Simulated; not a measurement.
# Effective band structure of LaAl2 after a short run at 300 K, part 2 of 2

Wanted: the spectral function A(k,E) of LaAl2 after a short run at 300 K along the parent's path. Spin–orbit coupling is left out of the bands unless a step names it.

DFT, LDA+U, plane-wave PAW, default files, scalar-relativistic.

So far. Step 2 (Dynamics at 300 K): Mean square displacement at the end: La 0.018 Å², Al 0.016 Å².

## 3. Effective bands (continued)

Shapes are the site's partial DOS without matrix elements, which overweights lines from ligand s bands. Table of intensity by emission energy less the core level's binding energy, zero at the Fermi level; read off at these points; values in % of the unpolarised maximum:

```
emission energy less the core level's binding energy (eV)  Al K-beta  Al L2,3
                                                   -19.00       1.03    0.324
                                                   -18.50       1.52    0.469
                                                   -18.00       2.43    0.772
                                                   -17.50       3.99     1.41
                                                   -17.00       5.54     2.09
                                                   -16.50       5.43     1.84
                                                   -16.00       3.99     1.18
                                                   -15.50       2.54    0.728
                                                   -15.00       1.67    0.527
                                                   -14.50       1.22    0.450
                                                   -14.00      0.982    0.429
                                                   -13.50      0.864    0.441
                                                   -13.00      0.814    0.477
                                                   -12.50      0.812    0.537
                                                   -12.00      0.848    0.626
                                                   -11.50      0.923    0.754
                                                   -11.00       1.05    0.942
                                                   -10.50       1.23     1.23
                                                   -10.00       1.52     1.71
                                                    -9.50       2.01     2.63
                                                    -9.00       2.91     4.85
                                                    -8.50       4.87     12.1
                                                    -8.00       8.94     26.2
                                                    -7.50       15.2     44.3
                                                    -7.18       18.8     52.7
                                                    -7.00       19.9     49.4
                                                    -6.50       22.5     41.2
                                                    -6.00       21.9     33.5
                                                    -5.50       17.8     22.9
                                                    -5.00       16.4     15.0
                                                    -4.50       26.4     33.2
                                                    -4.00       40.8     83.9
                                                    -3.88       42.3     95.6
                                                    -3.78       42.3     99.7
                                                    -3.50       37.4     72.5
                                                    -3.00       33.6     24.4
                                                    -2.50       56.6     14.9
                                                    -2.00       87.7     15.2
                                                    -1.68       99.7     12.7
                                                    -1.50       93.4     12.8
                                                    -1.00       65.9     19.6
                                                    -0.50       55.1     19.6
                                                     0.00       30.2     7.23
                                                     0.50       8.86    0.746
                                                     1.00       4.51    0.559
```

Sums over each group's atoms; left-over states aren't shared out by site. Site centres, by row:

```
group  element  shell  occupied states  centre of occupied part (eV)  centre up to the window's top (eV)
   La       La     6s            3.624                        -5.049                               -3.22
   La       La     5p            45.38                        -16.54                              -16.54
   La       La     5d            20.79                        -2.522                             -0.5725
   La       La     4f            0.525                        -2.476                               1.101
   Al       Al     3s            14.39                        -5.055                              -3.444
   Al       Al     3p            33.04                        -3.487                              -2.347
```

Recipe: projected DOS times atomic cross section and asymmetry factor (linear light, 10° from the polarisation), occupied states only, Fermi edge at 300 K, a Lorentzian width of 0.1 eV growing by 0.08 eV per eV of binding energy, and a resolution of 0.3 eV. Curves are cut 10 eV under the photon energy, above any shell that the free atom's threshold puts out of reach, or at the lower edge of the window: 11.2 eV at 21.2 eV, 19.1 eV at 40.8 eV, 19.1 eV at 1486.7 eV, 19.1 eV at 5414.7 eV and 19.1 eV at 8047.8 eV. A star in tables and legends marks shells that hold the states left over by the projection (0.3 % of the filled ones), a stand-in for orbitals that the files don't project on. Matrix elements of the solid and inelastic losses aren't modelled, nor non-dipole terms, which matter above 3 keV.

Share of each shell in the spectrum's area (%), by photon energy:

```
shell  21.2 eV  40.8 eV  1486.7 eV  5414.7 eV  8047.8 eV
Al 3s      4.8      6.2        6.2        4.0        3.7
Al 3p      1.3      6.3        1.1        0.2        0.1
La 5p      0.0     63.2       78.3       89.4       91.1
La 5d     93.0     23.2       13.3        5.1        3.5
```

At the Fermi level the DOS is 18.95 states/eV a cell, and on the broadened curves La 5d holds 51 % of the total there.

## 4. The host crystal

System of this step: LaAl2. Symmetry: Fd-3m, No. 227, cubic system. Conventional cell: a = 8.129 Å, b = 8.129 Å, c = 8.129 Å, α = 90.00°, β = 90.00°, γ = 90.00°. La has 12 Al at 3.37 Å and 4 La at 3.52 Å nearest. Nearest to Al lie 6 Al at 2.87 Å and 6 La at 3.37 Å. Farther neighbours are not listed.

The perfect host is the reference for the supercell.

Input file input.yaml:

```yaml
crystal:
  lattice:
    - [0.0, 4.0644642176, 4.0644642176]
    - [4.0644642176, 0.0, 4.0644642176]
    - [4.0644642176, 4.0644642176, 0.0]
  atoms:
    - { symbol: La, position: [0.75, 0.75, 0.75] }
    - { symbol: La, position: [0.5, 0.5, 0.5] }
    - { symbol: Al, position: [0.125, 0.125, 0.625] }
    - { symbol: Al, position: [0.125, 0.625, 0.125] }
    - { symbol: Al, position: [0.625, 0.125, 0.125] }
    - { symbol: Al, position: [0.125, 0.125, 0.125] }
kpoints:
  mp_grid: { grid: [8, 8, 8] }
  band_path:
    path:
      - [[0.0, 0.0, 0.0], [0.5, 0.0, 0.5], [0.625, 0.25, 0.625]]
      - [[0.375, 0.375, 0.75], [0.0, 0.0, 0.0], [0.5, 0.5, 0.5], [0.5, 0.25, 0.75], [0.5, 0.0, 0.5]]
    npoints: 11
scf:
  occupations: { method: fermi_dirac, width: 0.05 }
  n_extra_bands: 12
hamiltonian:
  xc: lda
  pseudopotentials: { kind: paw }
  hubbard: [{ species: La, l: f, u_eff: 6 }]
output:
  forces: true
  stress: true
  dos:
    projected: true
    de: 0.05
    e_range: [-30, 12]
    nscf_kmesh: { grid: [12, 12, 12] }
  fatbands: true
```

Command:

```
$ dft run input.yaml --threads 4 --pin off --max-ram 10240MiB --backend cpu --events-out ev --progress --plain --runs-dir out
```

Elapsed: 6.2 s, on 4 threads of INTEL XEON PLATINUM 8581C at 2.10GHz (Emerald Rapids), shared host; peak memory 0.72 GiB.

Numbers from this step:

```yaml
free_energy: -14206.1284 eV
energy_at_zero_smearing: -14206.1113 eV
smearing_term_ts: 0.03415 eV
fermi_energy: 9.717 eV
symmetry_operations: 48
pressure: -2.194 GPa
share_of_occupied_states_in_no_projected_shell: 0.0033 of the occupied states in the window
dos_at_the_fermi_level: 4.910 states/eV/cell
```

The electronic bands at the labelled points (eV, zero at the Fermi level; # counts the bands kept):

```
          point     #5     #6     #7     #8     #9    #10   #11   #12
              Γ  -2.94  -2.41  -2.41  -1.98  -1.98  -1.98  1.52  2.64
0.55 of the way  -2.99  -2.20  -1.81  -1.01  -1.01  -0.20  1.63  2.31
              X  -2.65  -2.65  -0.42  -0.42   0.39   0.39  0.56  0.56
0.45 of the way  -2.55  -2.25  -0.63  -0.28  -0.08   0.36  0.44  0.73
              U  -2.21  -1.46  -1.06  -0.86   0.06   0.48  0.72  0.89
      jump to K  -2.21  -1.46  -1.06  -0.86   0.06   0.48  0.72  0.89
0.45 of the way  -2.13  -1.77  -1.59  -1.31  -0.28   0.00  1.14  1.83
              Γ  -2.94  -2.41  -2.41  -1.98  -1.98  -1.98  1.52  2.64
0.45 of the way  -2.76  -1.88  -1.88  -1.20  -1.20  -0.89  1.77  2.32
              L  -2.78  -1.63  -1.63  -0.14   0.10   0.10  1.72  1.72
0.45 of the way  -1.98  -1.61  -1.47  -0.72   0.10   0.53  0.79  1.50
              W  -1.80  -1.80  -0.90  -0.90   0.11   0.11  0.94  0.94
0.45 of the way  -2.12  -2.12  -0.64  -0.64   0.08   0.08  0.67  0.67
              X  -2.65  -2.65  -0.42  -0.42   0.39   0.39  0.56  0.56
```

Of the projections kept (La s, La d, La f, Al s, Al p, not projected), the largest for each band there; the rest of the weight can lie on other orbitals:

```
point         #5         #6         #7         #8         #9        #10        #11        #12
    Γ  Al s 0.63  La d 0.60  La d 0.60  Al p 0.67  Al p 0.67  Al p 0.67  La s 0.50  La d 0.60
    X  Al p 0.60  Al p 0.60  La d 0.59  La d 0.59  La d 0.90  La d 0.90  La d 0.52  La d 0.52
    U  Al p 0.63  Al p 0.52  Al p 0.50  Al p 0.55  Al p 0.48  La d 0.78  La d 0.82  La d 0.44
    K  Al p 0.63  Al p 0.52  Al p 0.50  Al p 0.55  Al p 0.48  La d 0.78  La d 0.82  La d 0.44
    Γ  Al s 0.63  La d 0.60  La d 0.60  Al p 0.67  Al p 0.67  Al p 0.67  La s 0.50  La d 0.60
    L  Al p 0.83  Al p 0.57  Al p 0.57  La d 0.76  Al p 0.49  Al p 0.49  La d 0.41  La d 0.41
```

Simulated valence spectra by photon energy, shown to 13 eV, since a deeper line would dwarf them at some energies; the 100 % can be that line's tail at the edge; this run's widths, added to any smearing of the DOS itself: Gaussian 0.1 eV, Lorentzian 0.1 eV plus 0.05 an eV of depth. Table of intensity by binding energy, zero at the Fermi level; values in % of the maximum within 13 eV:

```
binding energy (eV)  21.2 eV  60 eV  1486.7 eV  2984.3 eV  5414.7 eV
                 -1     1.31   1.38       2.01       2.47       2.78
                  0     49.4   38.3       48.1       48.9       43.2
                  1     55.7   51.8       57.5       58.1       51.7
                  2     57.1   63.9       61.2       62.9       58.8
                  3     11.1   15.4       17.1       19.2       20.1
                  4     38.0   55.8       63.2       71.5       75.6
                  5     5.41   9.89       10.9       12.9       14.3
                  6     12.0   23.5       24.4       28.3       30.8
                  7     11.1   26.3       29.0       34.8       39.1
                  8     2.78   10.6       13.9       18.6       23.6
                  9    0.613   2.25       5.04       7.72       10.5
                 10    0.308   1.50       5.04       8.21       11.5
                 11    0.199   1.56       6.45       10.8       15.3
                 12        -   2.00       9.30       15.7       22.4
```

Recipe: projected DOS times atomic cross section and asymmetry factor (linear light, 30° from the polarisation), occupied states only, Fermi edge at 77 K, a Lorentzian width of 0.1 eV growing by 0.05 eV per eV of binding energy, and a resolution of 0.1 eV. Curves are cut 10 eV under the photon energy, above any shell that the free atom's threshold puts out of reach, or at the lower edge of the window: 11.2 eV at 21.2 eV, 18.6 eV at 60 eV, 18.6 eV at 1486.7 eV, 18.6 eV at 2984.3 eV and 18.6 eV at 5414.7 eV. Matrix elements of the solid and inelastic losses aren't modelled, nor non-dipole terms, which matter above 3 keV.

How the area divides among the shells (%):

```
shell  21.2 eV  60 eV  1486.7 eV  2984.3 eV  5414.7 eV
La 5p      0.0   41.4       78.2       85.2       89.4
La 5d     93.1   19.2       13.4        8.6        5.2
La 4f      0.2    3.6        0.4        0.1        0.0
Al 3s      4.4   14.2        6.0        4.7        3.9
Al 3p      1.7   21.1        1.1        0.4        0.2
```

Cross sections used, in Mb an electron:

```
shell  21.2 eV  60 eV  1486.7 eV  2984.3 eV  5414.7 eV
La 5p        -   0.15     0.0016     4.0e-4     1.1e-4
La 5d      3.4   0.10     6.5e-4     1.0e-4     1.6e-5
La 4f     0.28    1.3     8.8e-4     5.9e-5     4.8e-6
Al 3s     0.15   0.11     3.5e-4     6.3e-5     1.3e-5
Al 3p    0.070  0.084     4.0e-5     3.8e-6     4.4e-7
```

At the Fermi level the DOS is 4.91 states/eV a cell, and on the broadened curves La 5d holds 50 % of the total there.

## 5. What came out

| Item | Value |
| --- | --- |
| least gap of the main run, on its meshes and path | under 0.05 eV or none |
| weight of the stored levels near the edges (6 eV each way at most) held by levels of under half a state | 44 %, in 24.9 levels a point |
| strongest listed peak within 13 eV of the zero, at 1486.7 eV | 1.6 eV binding, mostly La 5d |
| strongest listed peak within 13 eV of the zero, at 21.2 eV | 0.6 eV binding, mostly La 5d |

In words: In LaAl2 after a short run at 300 K, 29 % of the unfolded weight of the stored levels near the edges (6 eV each way at most) lies in levels of weight 0.8 or more, which follow one band of the small cell, and 44 % in levels under 0.5 (counting the strongest levels, 40 or so a point); close or degenerate levels can share a band's weight without a visible splitting, and the cell has no clear gap on its mesh. At 21.2 eV the valence spectrum has its highest listed peaks within 10.8 eV at 0.6 eV (La 5d), 1.6 eV (La 5d) and 3.8 eV (La 5d). At 1486.7 eV the valence spectrum has its highest listed peaks within 13 eV at 0.7 eV (La 5d), 1.6 eV (La 5d), 3.8 eV (mixed, La 5d leading), 6.3 eV (Al 3s) and 7.1 eV (Al 3s), and the deeper La 5p line at 16.5 eV is higher still (without the spin–orbit splitting that a measurement shows). The shell named is the one with most of the intensity, cross sections included, not always the one with most states there. The structure comes from a computed Materials Project entry, not from a measurement. Spin–orbit coupling is left out, which matters for the heavy atoms here. Point labels of the unfolded spectra are those of the small cell's ideal zone; band tables of other cells use their own zones, and a strained cell shifts the points a little. One cell of 24 atoms and one direction of each star were sampled; over many such cells the split levels would merge into broadened bands.

[Logs are printed without paths, hosts, clocks, repeated set-up lines and the standing remarks that a program may print on its own settings, such as how far it seeks lower states.]

[Hosts, paths, dates, database ids (printed as entryN), source tags and the programs' standing remarks are cut or masked in the printed files.]

[Maps of the electrostatic potential energy from the program leave out the sawtooth potential of an applied field or a dipole correction, so their vacuum need not be flat; work functions include it.]
